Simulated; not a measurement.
# What goes wrong in a band-gap calculation: Sr2GaSbO6 (I4/m)

Aim: a reference run on Sr2GaSbO6 (I4/m), then inputs with one mistake each.

Method: DFT, LDA, plane waves, PAW; PAW set soft_1.

**1. The starting structure**

Symmetry: I4/m, No. 87, tetragonal system. Conventional cell: a = 5.595 Å, b = 5.595 Å, c = 8.106 Å, α = 90.00°, β = 90.00°, γ = 90.00°. Nearest to Sr lie 12 O at 2.61 to 3.07 Å. Ga has 6 O at 2.00 to 2.04 Å nearest. Nearest to Sb lie 6 O at 2.01 Å. Nearest to O lie 1 Ga at 2.00 Å and 1 Sb at 2.01 Å and 4 Sr at 2.61 to 3.07 Å. Nearest to O lie 1 Sb at 2.01 Å and 1 Ga at 2.04 Å and 4 Sr at 2.80 Å. Farther neighbours and most contacts between anions are not listed.

The cell and positions are those that the Materials Project relaxed with its own functionals (PBE, PBE+U or r2SCAN), kept fixed. Spin-orbit coupling is left out unless a step names it.

**2. The sound run: LDA bands**

The cheap functional maps the bands first; the places of the edges decide which points the dearer methods must see.

File input.yaml:

```yaml
crystal:
  lattice:
    - [-2.797294, 2.797294, 4.052986]
    - [2.797294, -2.797294, 4.052986]
    - [2.797294, 2.797294, -4.052986]
  atoms:
    - { symbol: Sr, position: [0.75, 0.25, 0.5] }
    - { symbol: Sr, position: [0.25, 0.75, 0.5] }
    - { symbol: Ga, position: [0.0, 0.0, 0.0] }
    - { symbol: Sb, position: [0.5, 0.5, 0.0] }
    - { symbol: O, position: [0.791948, 0.708613, 0.500561] }
    - { symbol: O, position: [0.291387, 0.791948, 0.083335] }
    - { symbol: O, position: [0.708613, 0.208052, 0.916665] }
    - { symbol: O, position: [0.208052, 0.291387, 0.499439] }
    - { symbol: O, position: [0.747908, 0.747908, 0.0] }
    - { symbol: O, position: [0.252092, 0.252092, 0.0] }
kpoints:
  mp_grid: { grid: [6, 6, 6] }
  band_path:
    path:
      - [[0.0, 0.0, 0.0], [0.0, 0.0, 0.5], [0.25, 0.25, 0.25], [0.0, 0.5, 0.0], [0.0, 0.0, 0.0], [0.5, 0.5, -0.5], [0.36908746, 0.63091254, -0.36908746]]
      - [[-0.36908746, 0.36908746, 0.36908746], [0.0, 0.0, 0.0]]
      - [[0.0, 0.0, 0.5], [-0.23817492, 0.23817492, 0.5]]
      - [[0.5, 0.5, -0.23817492], [0.5, 0.5, -0.5]]
    npoints: 10
hamiltonian:
  xc: lda
  pseudopotentials: { kind: paw, paw: { folder: soft_1 }, xc_functional: pbe }
scf:
  occupations: { method: fermi_dirac, width: 0.02 }
  n_extra_bands: 7
output:
  eigenvalues: true
```

Launch:

```sh
dft run input.yaml --threads 24 --pin off --max-ram 82944MiB --backend cuda --events-out ev --progress --plain --runs-dir out --devices 1 --max-vram 78GiB
```

Numbers of over 12 decimals in the logs are rounded to 6 here.

The log of the run:

```text
scf.n_extra_bands = 7 over 42 filled bands (N_el = 84.0): the run solves 49 bands
GPUs: using 1 of 1 available (devices: 1).
Engine: dft, aarch64-unknown-linux-gnu
Pseudopotentials: kind: paw
Pseudopotential: Sr, paw, valence charge 10, recommended cutoff 420 eV (normal), soft_1/Sr.paw
Pseudopotential: Ga, paw, valence charge 13, recommended cutoff 420 eV (normal), soft_1/Ga.paw
Pseudopotential: Sb, paw, valence charge 15, recommended cutoff 420 eV (normal), soft_1/Sb.paw
Pseudopotential: O, paw, valence charge 6, recommended cutoff 420 eV (normal), soft_1/O.paw
Functional definition: SPW92
  exchange = slater_x
  correlation = pw_c
concurrent solve slots: 18 of 24 are kept, ahead of what memory takes: no pass of the eigensolver takes more rounds on 18
device memory: the entry about to start is reckoned to put 13.9 GiB on a device that reports 178.5 GiB free (of which the cap on the GPU budget leaves the run 78.0 GiB)
GPU FFT provider: cuFFT
GPU libraries: cuBLAS 13.8.1, cuFFT 12.4.0, cuSOLVER 12.3.2
GPU matrix products: emulated (plane waves: as basis.precision tells), large ones in fixed point in workspaces of 1.00 GiB
Crystal: 10 atoms, lattice volume = 126.856 Å³
Basis set: ecut = 420 eV, 2469 PW (Γ)
Bands: 49, of which v1, the nominal top of the filled ones, is band 42 counted from 1 (41 counted from 0)
Symmetry: 8 space group operations
Space group: I4/m (ITA 87), of the structure as read, at distance tolerance 5.0e-5 Å
k-points: 36 of 216
Non-local potential: Sr, projectors of the file, l = 0: 3, l = 1: 2, l = 2: 2
Non-local potential: Ga, projectors of the file, l = 0: 2, l = 1: 2, l = 2: 3, l = 3: 1
Non-local potential: Sb, projectors of the file, l = 0: 2, l = 1: 2, l = 2: 2, l = 3: 1
Non-local potential: O, projectors of the file, l = 0: 2, l = 1: 2, l = 2: 1
PAW form: soft (Blöchl's): semilocal exchange-correlation on the pseudo side does not see the compensation charge
PAW frozen core: Sr, regenerated for the run's functional, and the local potential with it (the file was generated under x = pbe(κ = 0.804, μ = 0.219515), c = pbe(β = 0.066725))
PAW frozen core: Ga, regenerated for the run's functional, and the local potential with it (the file was generated under x = pbe(κ = 0.804, μ = 0.219515), c = pbe(β = 0.066725))
PAW frozen core: Sb, regenerated for the run's functional, and the local potential with it (the file was generated under x = pbe(κ = 0.804, μ = 0.219515), c = pbe(β = 0.066725))
PAW frozen core: O, regenerated for the run's functional, and the local potential with it (the file was generated under x = pbe(κ = 0.804, μ = 0.219515), c = pbe(β = 0.066725))
PAW one-centre angular grid: Sr, 110 points (default); XC on 64 Gauss nodes
[...]
preconditioner: auto → Resta (q_TF=auto, 2.547 Å⁻¹)  ε∞=4.0  [insulator: Δε(μ)=1.894 eV  Ē_g=16.981 eV  σ=0.020 eV  W_gap=1.00  n_scr=26 (ndim 8)  ℏωp=29.5 eV  f_vac=0.000  D(μ)=0.00/eV (n_scr^D=0)  ε∞_Penn≈4.0]
SCF iter   2: F=—  HF=-20271.989239 eV  |F-HF|=—  |Δ(HF+E_count)|=    1.85e0  Δρ=3.66e-2  dr2=1.95e0  ethr=3.10e-3  ⟨swp⟩=4.0  Hψ=3520  notcnv=0  defer=68
SCF iter   3: F=—  HF=-20271.308894 eV  |F-HF|=—  |Δ(HF+E_count)|=   6.80e-1  Δρ=1.77e-2  dr2=2.96e-1  ethr=2.33e-3  ⟨swp⟩=4.5  Hψ=4042  notcnv=0  defer=71
SCF iter   4: F=—  HF=-20271.199283 eV  |F-HF|=—  |Δ(HF+E_count)|=   1.10e-1  Δρ=4.51e-3  dr2=1.88e-2  ethr=3.53e-4  ⟨swp⟩=4.2  Hψ=3453  notcnv=0  defer=71
SCF iter   5: F=—  HF=-20271.196296 eV  |F-HF|=—  |Δ(HF+E_count)|=   2.99e-3  Δρ=1.87e-3  dr2=3.34e-3  ethr=2.24e-5  ⟨swp⟩=4.0  Hψ=3592  notcnv=0  defer=71
SCF iter   6: F=—  HF=-20271.195210 eV  |F-HF|=—  |Δ(HF+E_count)|=   1.09e-3  Δρ=5.44e-4  dr2=3.18e-4  ethr=3.97e-6  ⟨swp⟩=2.1  Hψ=3073  notcnv=0  defer=71
SCF iter   7: F=—  HF=-20271.195217 eV  |F-HF|=—  |Δ(HF+E_count)|=   7.14e-6  Δρ=1.75e-4  dr2=2.93e-5  ethr=3.78e-7  ⟨swp⟩=2.0  Hψ=2676  notcnv=0  defer=71
SCF iter   8: F=—  HF=-20271.195225 eV  |F-HF|=—  |Δ(HF+E_count)|=   7.54e-6  Δρ=6.01e-5  dr2=3.43e-6  ethr=3.49e-8  ⟨swp⟩=2.0  Hψ=2914  notcnv=0  defer=71
SCF iter   9: F=—  HF=-20271.195226 eV  |F-HF|=—  |Δ(HF+E_count)|=   6.89e-7  Δρ=1.70e-5  dr2=2.71e-7  ethr=4.08e-9  ⟨swp⟩=2.1  Hψ=2820  notcnv=0  defer=71
SCF iter  10: F=-20271.195226 eV  HF=-20271.195226 eV  |F-HF|=6.94e-9  |Δ(HF+E_count)|=   5.11e-8  Δρ=3.25e-6  dr2=1.67e-8  ethr=1.19e-10  ⟨swp⟩=15.1  Hψ=7534  notcnv=0
SCF 1 converged in 10 iterations: F = -20271.195226 eV  dr2 = 1.67e-8
[...]
device memory: the entry about to start is reckoned to put 7.0 GiB on a device that reports 177.6 GiB free (of which the cap on the GPU budget leaves the run 78.0 GiB)
NSCF: frozen V_eff on 94 k-points, pencils in batches of 32, up to order 216
SCF converged after 10 iterations
Free energy (F): -20271.195226 eV
Harris-Foulkes:  -20271.195226 eV  (|F-HF|=6.94e-9)
Internal energy: -20271.195226 eV  (E = F + TS)
E sigma→0 (E₀):  -20271.195226 eV
Fermi energy:    9.565021 eV
--- Per-component energies (eV) ---
  E_band       = -248.915319
  E_kinetic    = 1751.302077
  E_local      = -5872.553541  (includes V_loc(G=0)·N_el)
  E_nonlocal   = 1113.890832
  E_hartree    = 2456.464678
  E_xc         = -930.619370
  E_vxc        = -1002.320656  (∫ρ·V_xc dr)
  E_paw        = -12422.529178  (= ΣΔE_a)
  E_vpaw       = -1152.164630  (= ΣTr[D̂ρ^β])
  E_aug_tail   = 0.004541  (compensation charges beyond the density's cutoff)
  E_ewald      = -6370.612356
  E_core_change = 3.457091  (= ΣΔE_core)
  E_smearing   = -0.000000  (= −TS)
  E_closure    = 0.000000  (closes the sum)
  Σ components = -20271.195226   (vs F -20271.195226, Δ=0.00e0)
--- Band table (eV; the first three rows and the last of 36) ---
  k-point 0: bands = [... 38 lower, 8.3307, 8.3307, 8.9368, 8.9368, 10.1453, 14.3518, 14.5937, 14.7209, ... 3 higher]
  k-point 1: bands = [... 38 lower, 8.2489, 8.3978, 8.6240, 8.9395, 10.8339, 14.7627, 15.0058, 15.0202, ... 3 higher]
  k-point 2: bands = [... 38 lower, 8.0288, 8.0496, 8.2221, 8.9309, 12.3129, 15.5993, 15.7652, 15.8771, ... 3 higher]
  k-point 35: bands = [... 38 lower, 7.8916, 8.1095, 8.1095, 8.9026, 13.4380, 15.7789, 15.8671, 16.0599, ... 3 higher]
```

Elapsed: 3 s, on 1 × NVIDIA GB200 (shared by 2 runs) with 24 threads of Arm Neoverse V2, shared host; peak memory 0.97 GiB.

In the SCF lines HF is the Harris–Foulkes energy and dr2 the Hartree energy of the density residual, in eV; the loop may stop once dr2 is under the threshold and the program's other checks hold. Hψ counts applications of the Hamiltonian.

This step gave:

```yaml
filled_bands: 42
gap: 1.206 eV
valence_top_at: k = (0.000, 0.000, 0.167)
conduction_bottom_at: Γ
least_direct_gap: 1.209 eV
```

The gap is indirect, with the least direct gap 0.003 eV higher.

**3. Faulty input 1**

input.yaml, the sections that differ from step 2:

```yaml
kpoints:
  mp_grid: { grid: [3, 3, 3] }
# crystal, hamiltonian, scf, output: as in step 2
```

The log of the run:

```text
[...]
GPUs: using 1 of 1 available (devices: 1).
[...]
GPU FFT provider: cuFFT
GPU libraries: cuBLAS 13.8.1, cuFFT 12.4.0, cuSOLVER 12.3.2
[...]
Crystal: 10 atoms, lattice volume = 126.856 Å³
Basis set: ecut = 420 eV, 2469 PW (Γ)
Bands: 49, of which v1, the nominal top of the filled ones, is band 42 counted from 1 (41 counted from 0)
[... 1 set-up line left out ...]
[...]
k-points: 6 of 27
[...]
GPU buffer pool allocated for 64000 grid points (all kernels)
[...]
SCF iter   1: F=—  HF=-20273.827362 eV  |F-HF|=—  |Δ(HF+E_count)|=         —  Δρ=7.36e-2  dr2=6.74e0  ethr=3.10e-3  ⟨swp⟩=10.3  Hψ=1546  notcnv=0
[...]
SCF iter  10: F=-20271.183378 eV  HF=-20271.183378 eV  |F-HF|=5.93e-9  |Δ(HF+E_count)|=   3.98e-8  Δρ=3.02e-6  dr2=1.43e-8  ethr=1.19e-10  ⟨swp⟩=14.7  Hψ=1258  notcnv=0
SCF 1 converged in 10 iterations: F = -20271.183378 eV  dr2 = 1.43e-8
[...]
SCF converged after 10 iterations
Free energy (F): -20271.183378 eV
[...]
Internal energy: -20271.183378 eV  (E = F + TS)
E sigma→0 (E₀):  -20271.183378 eV
Fermi energy:    9.558477 eV
[...]
--- Band table (eV; the first three rows and the last of 6) ---
  k-point 0: bands = [... 38 lower, 8.3324, 8.3324, 8.9399, 8.9399, 10.1450, 14.3519, 14.5946, 14.7208, ... 3 higher]
  k-point 1: bands = [... 38 lower, 8.0311, 8.0506, 8.2228, 8.9338, 12.3140, 15.5996, 15.7665, 15.8779, ... 3 higher]
  k-point 2: bands = [... 38 lower, 8.3265, 8.4244, 8.5628, 8.6565, 11.7965, 14.4205, 15.3443, 15.8657, ... 3 higher]
  k-point 5: bands = [... 38 lower, 7.9452, 8.2134, 8.3558, 8.6581, 13.3778, 14.6376, 16.1276, 16.2756, ... 3 higher]
```

Wall time 1 s (1 × NVIDIA GB200 (shared by 2 runs) with 24 threads); peak memory 0.98 GiB; 2.2 s of CPU time.

It printed:

- Fermi energy: 9.558 eV
- gap: 1.205 eV
- least direct gap: 1.205 eV

**Question.** What is wrong here?

The run ended normally, though the input holds a fault or crude settings.

The fault: gap read off a coarse mesh, no band path. The gap is then the least over a few points, which may miss the edges; the density is rough too. The gap by band count reads 1.21 eV against 1.21 eV.

**4. Faulty input 2**

input.yaml, the sections that differ from step 3:

```yaml
kpoints:
  mp_grid: { grid: [6, 6, 6] }
  band_path:
    path:
      - [0.0, 0.0, 0.0]
      - [0.0, 0.0, 0.5]
      - [0.25, 0.25, 0.25]
      - [0.0, 0.5, 0.0]
      - [0.5, 0.5, -0.5]
      - [0.36908746, 0.63091254, -0.36908746]
      - [-0.36908746, 0.36908746, 0.36908746]
      - [-0.23817492, 0.23817492, 0.5]
      - [0.0, 0.0, 0.1666666667]
    npoints: 1
scf:
  occupations: { method: fermi_dirac, width: 0.05 }
  n_extra_bands: 7
  max_iter: 60
total_charge: 1
# crystal, hamiltonian, output: as in step 3
```

The log of the run:

```text
[...]
GPUs: using 1 of 1 available (devices: 1).
[...]
GPU FFT provider: cuFFT
GPU libraries: cuBLAS 13.8.1, cuFFT 12.4.0, cuSOLVER 12.3.2
[...]
Crystal: 10 atoms, lattice volume = 126.856 Å³
Basis set: ecut = 420 eV, 2469 PW (Γ)
Bands: 49, of which v1, the nominal top of the filled ones, is band 42 counted from 1 (41 counted from 0)
[... 1 set-up line left out ...]
[...]
k-points: 36 of 216
[...]
GPU buffer pool allocated for 64000 grid points (all kernels)
[...]
SCF iter   1: F=—  HF=-20283.251090 eV  |F-HF|=—  |Δ(HF+E_count)|=         —  Δρ=8.75e-2  dr2=7.54e0  ethr=3.10e-3  ⟨swp⟩=10.2  Hψ=9322  notcnv=0  defer=7
[...]
SCF iter  11: F=-20279.860963 eV  HF=-20279.860963 eV  |F-HF|=3.55e-9  |Δ(HF+E_count)|=  2.84e-10  Δρ=3.16e-6  dr2=1.06e-8  ethr=1.20e-10  ⟨swp⟩=15.8  Hψ=8078  notcnv=0
SCF 1 converged in 11 iterations: F = -20279.860963 eV  dr2 = 1.06e-8
[...]
NSCF: frozen V_eff on 9 k-points
SCF converged after 11 iterations
Free energy (F): -20279.860963 eV
[...]
Internal energy: -20279.809430 eV  (E = F + TS)
E sigma→0 (E₀):  -20279.835196 eV
Entropy (-TS):   -0.051534 eV (-5.153 meV/atom)
Fermi energy:    8.397948 eV
[...]
--- Band table (eV; the first three rows and the last of 36) ---
  k-point 0: bands = [... 38 lower, 8.0629, 8.0629, 8.5916, 8.5916, 10.0089, 14.5628, 14.6324, 14.7871, ... 3 higher]
  k-point 1: bands = [... 38 lower, 7.9955, 8.1442, 8.3016, 8.5956, 10.6942, 14.9436, 15.0439, 15.0964, ... 3 higher]
  k-point 2: bands = [... 38 lower, 7.7559, 7.8109, 7.9848, 8.5908, 12.1629, 15.6472, 15.7088, 15.9011, ... 3 higher]
  k-point 35: bands = [... 38 lower, 7.6653, 7.8712, 7.8712, 8.6496, 13.2173, 15.9040, 15.9143, 15.9562, ... 3 higher]
```

Wall time 2.2 s (1 × NVIDIA GB200 (shared by 2 runs) with 24 threads); peak memory 0.98 GiB; 8.1 s of CPU time.

It printed:

* Fermi energy: 8.398 eV

Q: What is wrong here?

The run ended normally, though the input holds a fault or crude settings.

The fault: a charged cell. The added or removed charge fills or empties states, and the cell is no longer the neutral crystal; it is another system.

**5. Faulty input 3**

input.yaml, the sections that differ from step 4:

```yaml
kpoints:
  mp_grid: { grid: [6, 6, 6] }
scf:
  occupations: { method: fixed }
  n_extra_bands: 7
  mixing_beta: 0.3
# crystal, hamiltonian, output: as in step 4
# total_charge: removed
```

The log of the run:

```text
Error: YAML parse error: error: line 25 column 3: unknown field `mixing_beta`, expected one of max_iter, algorithm, n_extra_bands, self_checks, convergence, lower_state_search, omitted_lower_state_checks, lower_solution_reach, mixing, occupations, eigensolver, initial_density, exx
  --> <input>:25:3
   |
23 |   occupations: { method: fixed }
24 |   n_extra_bands: 7
25 |   mixing_beta: 0.3
   |   ^ unknown field `mixing_beta`, expected one of max_iter, algorithm, n_extra_bands, self_checks, convergence, lower_state_search, omitted_lower_state_checks, lower_solution_reach, mixing, occupations, eigensolver, initial_density, exx
26 | output:
27 |   eigenvalues: true
   |
```

Run time: 0.02 s. Hardware: 24 threads; peak memory 0.018 GiB.

Q: What is wrong here?

The run ended with an error.

The program's message: “Error: YAML parse error: error: line 25 column 3: unknown field `mixing_beta`, expected one of max_iter, algorithm, n_extra_bands, self_checks, convergence, lower_state_search, omitted_lower_state_che …”

The fault: a key or word of another program. The word belongs to another program; here the wavefunction cutoff is basis.ecutwfc, the mesh kpoints.mp_grid and the screened hybrid hse06.

**6. Outcome**

| Item | Value |
| --- | --- |
| sound run | gap 1.21 eV |
| gap read off a coarse mesh, no band path | converged, gap 1.21 eV |
| a charged cell | converged |
| a key or word of another program | refused |

1 of the 3 faulty inputs ran to the end and printed a gap: a normal exit is no proof of a sound input, and warnings, forces and pressure in the log are worth a look. One did no harm to the gap here: gap read off a coarse mesh, no band path.

[Paths, hosts, dates, memory and timing lines, banners, echoed tables and standing remarks are left out of the program output.]

[Logs are printed without paths, hosts, clocks, repeated set-up lines and the standing remarks that a program may print on its own settings, such as how far it seeks lower states.]

[Runs of the session that timed out or met a known fault of the program may be left out.]

[Cells called generated may have been cut or substituted from an entry of the Crystallography Open Database or the Materials Project.]

[Hosts, paths, dates, database ids (printed as entryN), source tags and the programs' standing remarks are cut or masked in the printed files.]
